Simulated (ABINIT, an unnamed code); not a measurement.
# BP (F-43m): response to strain, field and displacements, part 3 of 4

Aim: elastic and dielectric response of BP (F-43m).

ABINIT 10.8.3; DFT LDA, scalar-relativistic, plane waves, PseudoDojo norm-conserving pseudopotentials.

So far, mean static dielectric tensor (ions relaxed, fixed cell): step 6 (modes with the sum rule) 9.30.

## Step 8: Cross-check with the unnamed code

The same cell, potentials and cutoff go through another code, on another k mesh. Its k mesh is centred on Γ.

This step: DFT LDA, scalar-relativistic, plane waves, PseudoDojo norm-conserving pseudopotentials (unnamed code).

Contents of input.yaml:

```yaml
crystal:
  lattice:
    - [0.0, 2.2436241119, 2.2436241119]
    - [2.2436241119, 0.0, 2.2436241119]
    - [2.2436241119, 2.2436241119, 0.0]
  atoms:
    - { symbol: B, position: [0.0, 0.0, 0.0] }
    - { symbol: P, position: [0.25, 0.25, 0.25] }
kpoints:
  mp_grid: { grid: [12, 12, 12] }
hamiltonian:
  xc: lda
  pseudopotentials: { kind: nc, accuracy: standard }
scf:
  occupations: { method: fixed }
output:
  eigenvalues: true
basis:
  ecutwfc: 925.187
phonons:
  method: dfpt
  dielectric: true
  rigid_motions: translations
```

The run is started by

```
> dft run input.yaml --threads 4 --pin off --max-ram 8192MiB --backend cpu --events-out ev --progress --plain --runs-dir out
```

The program printed:

```text
Warning: basis.ecutwfc = 925.187 eV is below the records' recommended 1034.032677 eV, and the density's cutoff is lower with it unless basis.ecutrho_ratio is high enough to keep the records' density cutoff: compare with a run at a higher cutoff
Engine: dft, aarch64-unknown-linux-gnu
Pseudopotentials: kind: nc
Pseudopotential: B, nc, valence charge 3, recommended cutoff 1034.032677 eV (normal), B.nc.paw (PseudoDojo's, or run here from an input of PseudoDojo's; its table is named by hamiltonian.pseudopotentials.accuracy)
Pseudopotential: P, nc, valence charge 5, recommended cutoff 653.07327 eV (normal), P.nc.paw (PseudoDojo's, or run here from an input of PseudoDojo's; its table is named by hamiltonian.pseudopotentials.accuracy)
Functional definition: SPW92
  exchange = slater_x
  correlation = pw_c
Crystal: 2 atoms, lattice volume = 22.588 Å³
Basis set: ecut = 925.187 eV, 1459 PW (Γ), exchange–correlation on 64×64×64 points (8 copies of the dense FFT grid, shifted against one another)
Bands: 8, of which v1, the nominal top of the filled ones, is band 4 counted from 1 (3 counted from 0)
Symmetry: 24 space group operations
k-points: 280 of 1728 (irreducible under 4 space group operations, time reversal used)
Non-local potential: B, projectors of the file, l = 0: 2, l = 1: 2
Non-local potential: P, projectors of the file, l = 0: 2, l = 1: 2, l = 2: 2
Initial density: superposition of atomic densities (chi_scale 0.1, normalization cell, long waves kept (reshape's long-wave potential 0.00 eV rms))
Initial wavefunctions: pseudopotential atomic-orbital guess
Functional: x = slater, c = lda
SCF iter   1: F=—  HF=-271.532643 eV  |F-HF|=—  |Δ(HF+E_count)|=         —  Δρ=1.00e-1  dr2=2.54e0  ethr=3.10e-3  ⟨swp⟩=4.2  Hψ=16189  notcnv=0  defer=491
preconditioner: auto → none  [insulator: Δε(μ)=2.044 eV  Ē_g=13.158 eV  n_scr=0 (ndim 8)  ℏωp=22.1 eV  f_vac=0.000  ε∞_Penn≈3.8]
SCF iter   2: F=—  HF=-270.693110 eV  |F-HF|=—  |Δ(HF+E_count)|=   8.40e-1  Δρ=3.09e-2  dr2=1.60e-1  ethr=3.10e-3  ⟨swp⟩=3.1  Hψ=6719  notcnv=0  defer=501
SCF iter   3: F=—  HF=-270.647055 eV  |F-HF|=—  |Δ(HF+E_count)|=   4.61e-2  Δρ=1.19e-2  dr2=1.91e-2  ethr=2.01e-3  ⟨swp⟩=3.0  Hψ=3930  notcnv=0  defer=535
SCF iter   4: F=—  HF=-270.642279 eV  |F-HF|=—  |Δ(HF+E_count)|=   4.78e-3  Δρ=1.54e-3  dr2=2.36e-4  ethr=2.39e-4  ⟨swp⟩=3.0  Hψ=3730  notcnv=0  defer=541
SCF iter   5: F=—  HF=-270.642257 eV  |F-HF|=—  |Δ(HF+E_count)|=   2.15e-5  Δρ=7.47e-5  dr2=7.17e-7  ethr=2.95e-6  ⟨swp⟩=1.7  Hψ=2564  notcnv=0  defer=541
SCF iter   6: F=—  HF=-270.642257 eV  |F-HF|=—  |Δ(HF+E_count)|=   1.63e-7  Δρ=1.01e-5  dr2=9.96e-9  ethr=8.96e-9  ⟨swp⟩=2.7  Hψ=3280  notcnv=0  defer=184
SCF iter   7: F=—  HF=-270.642257 eV  |F-HF|=—  |Δ(HF+E_count)|=  9.46e-10  Δρ=9.27e-7  dr2=2.45e-10  ethr=1.24e-10  ⟨swp⟩=2.5  Hψ=3373  notcnv=0  defer=183
SCF iter   8: F=-270.642257 eV  HF=-270.642257 eV  |F-HF|=1.42e-12  |Δ(HF+E_count)|=  1.01e-10  Δρ=1.01e-7  dr2=2.43e-12  ethr=1.25e-12  ⟨swp⟩=8.6  Hψ=16491  notcnv=0
SCF 1 converged in 8 iterations: F = -270.642257 eV  dr2 = 2.43e-12
NSCF: frozen V_eff on 1 k-points
DFPT response loops at Γ: preconditioner auto → none (the input reference at scf.mixing.eps_inf says where Resta's filter doesn't serve); β = 0.50; Broyden in place of MSR1
── the response to a field inside a basis, on 12×12×12 k-points: an SCF that follows is theirs, and a resumed run solves both again ──
Bands: 5, of which v1, the nominal top of the filled ones, is band 4 counted from 1 (3 counted from 0)
k-points: 182 of 1728 (irreducible under 6 space group operations, time reversal used)
Initial density: handed on by an earlier stage of this run
Initial wavefunctions: pseudopotential atomic-orbital guess (no wavefunctions were taken with the density)
Eigensolver: Dense (182 Hₖ)
SCF iter   1: F=—  HF=-270.642654 eV  |F-HF|=—  |Δ(HF+E_count)|=         —  Δρ=1.48e-4  dr2=7.00e-7  ethr=1.00e-1
preconditioner: auto → none  [insulator: Δε(μ)=1.327 eV  Ē_g=9.972 eV  n_scr=0 (ndim 8)  ℏωp=22.1 eV  f_vac=0.000  ε∞_Penn≈5.9]
SCF iter   2: F=—  HF=-270.642655 eV  |F-HF|=—  |Δ(HF+E_count)|=   4.98e-7  Δρ=7.46e-5  dr2=1.65e-7  ethr=8.75e-9
SCF iter   3: F=-270.642655 eV  HF=-270.642655 eV  |F-HF|=1.01e-8  |Δ(HF+E_count)|=   1.82e-7  Δρ=8.18e-6  dr2=1.48e-8  ethr=2.06e-9
SCF 1 converged in 3 iterations: F = -270.642655 eV  dr2 = 1.48e-8
DFPT response loops at Γ: mixed as the last ones told, above
SCF converged after 8 iterations
Free energy (F): -270.642257 eV
Harris-Foulkes:  -270.642257 eV  (|F-HF|=1.42e-12)
Internal energy: -270.642257 eV  (E = F + TS)
E sigma→0 (E₀):  -270.642257 eV
Fermi energy:    9.482418 eV
--- Per-component energies (eV) ---
  E_band       = 23.123970
  E_kinetic    = 128.736831
  E_local      = -65.607394  (includes V_loc(G=0)·N_el)
  E_nonlocal   = 29.237996
  E_hartree    = 16.684854
  E_xc         = -90.974054
  E_vxc        = -102.613161  (∫ρ·V_xc dr)
  E_ewald      = -288.720491
  E_smearing   = -0.000000  (= −TS)
  E_closure    = 0.000000  (closes the sum)
  Σ components = -270.642257   (vs F -270.642257, Δ=0.00e0)
--- Band table (eV; the first three rows and the last of 280) ---
  k-point 0: bands = ["-6.2158", "9.4824", "9.4824", "9.4824", "12.9242", "12.9242", "12.9242", "17.3406"]
  k-point 1: bands = ["-6.0872", "8.5140", "9.2640", "9.2640", "13.2260", "13.2260", "13.2878", "17.6792"]
  k-point 2: bands = ["-5.7045", "6.6106", "8.8039", "8.8039", "13.5974", "13.8431", "13.8431", "18.4933"]
  k-point 279: bands = ["-0.9036", "1.4087", "3.6061", "3.8020", "14.7278", "16.2320", "16.8527", "17.1309"]
--- Phonons (Γ-DFPT): 2 representative perturbations + reference, on 280 of 1728 k-points (Σ response iterations 6) ---
  k mesh reduced under 4 symmetry operations, with k and −k counted as one. Each operation leaves every solved perturbation unchanged. A smaller set is not considered because the run solves the response to a homogeneous field
  ASR residual: 6.090e-5 → 0.000e0 eV/Å²; symmetrization residual: 1.258e-6 eV/Å²
  ASR residual per site (eV/Å²): 6.09e-5 2.90e-5
  Γ frequencies (cm⁻¹): 0.00 0.00 0.00 821.15 821.15 821.15
  ε∞ (high-frequency dielectric tensor):
        9.137802     0.000000    -0.000000
        0.000000     9.137802     0.000000
       -0.000000     0.000000     9.137802
  ε⁰ (static dielectric tensor: ions relaxed, cell fixed):
        9.304274     0.000000    -0.000000
        0.000000     9.304274     0.000000
       -0.000000     0.000000     9.304274
  ε⁰ − ε∞ (ionic part):
        0.166473    -0.000000     0.000000
       -0.000000     0.166473    -0.000000
        0.000000    -0.000000     0.166473
  softest optical mode at Γ: 821.15 cm⁻¹; the repairs (sum rule, projections) moved no ω² at Γ by more than (1.31 cm⁻¹)²
  Born effective charges Z* (e; rows j = field, columns β = displacement):
    site 0:
        -0.64258    0.00000   -0.00000
         0.00000   -0.64258    0.00000
        -0.00000    0.00000   -0.64258
    site 1:
         0.64258   -0.00000    0.00000
        -0.00000    0.64258   -0.00000
         0.00000   -0.00000    0.64258
  Z* charge neutrality: 3.047e-4 e pre-enforcement
  solved inside a basis spanned on kpoints, on 12×12×12 k-points, its susceptibility summed on 16×16×16: ε∞ is read to err by 2.9e-2, Z* by 5.6e-3 e (field_mesh: kpoints solves on kpoints); Z* is corrected for what the basis lacks
  optical modes at Γ without the LO–TO term, one row a degenerate level:
      ω (cm⁻¹)  modes    IR ((D/Å)²/amu)
        821.15      3             3.5664
  optical modes at Γ + LO–TO along q̂ = [1.0000, 0.0000, 0.0000]:
      ω (cm⁻¹)  modes    IR ((D/Å)²/amu)
        821.15      2             2.3776
        828.60      1             1.1888
  optical modes at Γ + LO–TO along q̂ = [0.0000, 1.0000, 0.0000]:
      ω (cm⁻¹)  modes    IR ((D/Å)²/amu)
        821.15      2             2.3776
        828.60      1             1.1888
  optical modes at Γ + LO–TO along q̂ = [0.0000, 0.0000, 1.0000]:
      ω (cm⁻¹)  modes    IR ((D/Å)²/amu)
        821.15      2             2.3776
        828.60      1             1.1888
```

Wall time 22 s (4 threads of Arm Neoverse V2, shared host); peak memory 0.72 GiB.

Read from the output:

```
sum-rule residual before enforcement             : 6.09e-5 eV/Å²
miss of the charge sum rule                      : 3.05e-4 e
estimated error of the dielectric tensor         : 0.02864
estimated error of the Born charges              : 0.005613 e
mean high-frequency dielectric constant          : 9.138
largest Born charge in size (third of the trace) : 0.6426 e
mean static dielectric constant                  : 9.304
```

Transverse modes. Lines of the infrared spectrum (strongest = 100):

```
position (cm⁻¹)  label  IR intensity ((D/Å)²/amu), degenerate modes summed, relative
            821     T2                                                           100
```

## Step 9: The two compared: ABINIT PseudoDojo and the unnamed code, PseudoDojo

Numbers from this step:

```yaml
root_mean_square_difference: 0.04 cm⁻¹
largest_difference: 0.04 cm⁻¹
```

Frequencies side by side, by row:

```
q (reciprocal lattice)  mode  ABINIT PseudoDojo (cm⁻¹)  unnamed, PseudoDojo (cm⁻¹)
                 0 0 0     1                         0                          0
                 0 0 0     2                         0                          0
                 0 0 0     3                         0                          0
                 0 0 0     4                     821.1                      821.1
                 0 0 0     5                     821.1                      821.1
                 0 0 0     6                     821.1                      821.1
```

The two runs side by side. Further quantities:

```
                                                                               quantity  ABINIT PseudoDojo  unnamed, PseudoDojo
                                                                                mean ε∞              9.136               9.138
largest Born charge in size (e; the first before, the second after the charge sum rule)              0.643               0.643
                                                       summed IR intensity ((D/Å)²/amu)              3.567               3.566
```

At the zone centre the largest difference (acoustic modes at Γ apart) is 0.005 % of the highest mode.

(Continued in part 4 of 4.)

[Host names and launcher messages were left out of these logs when they were recorded.]

[Logs are printed without paths, hosts, clocks, repeated set-up lines and the standing remarks that a program may print on its own settings, such as how far it seeks lower states.]

[Hosts, paths, dates, database ids (printed as entryN), source tags and the programs' standing remarks are cut or masked in the printed files.]
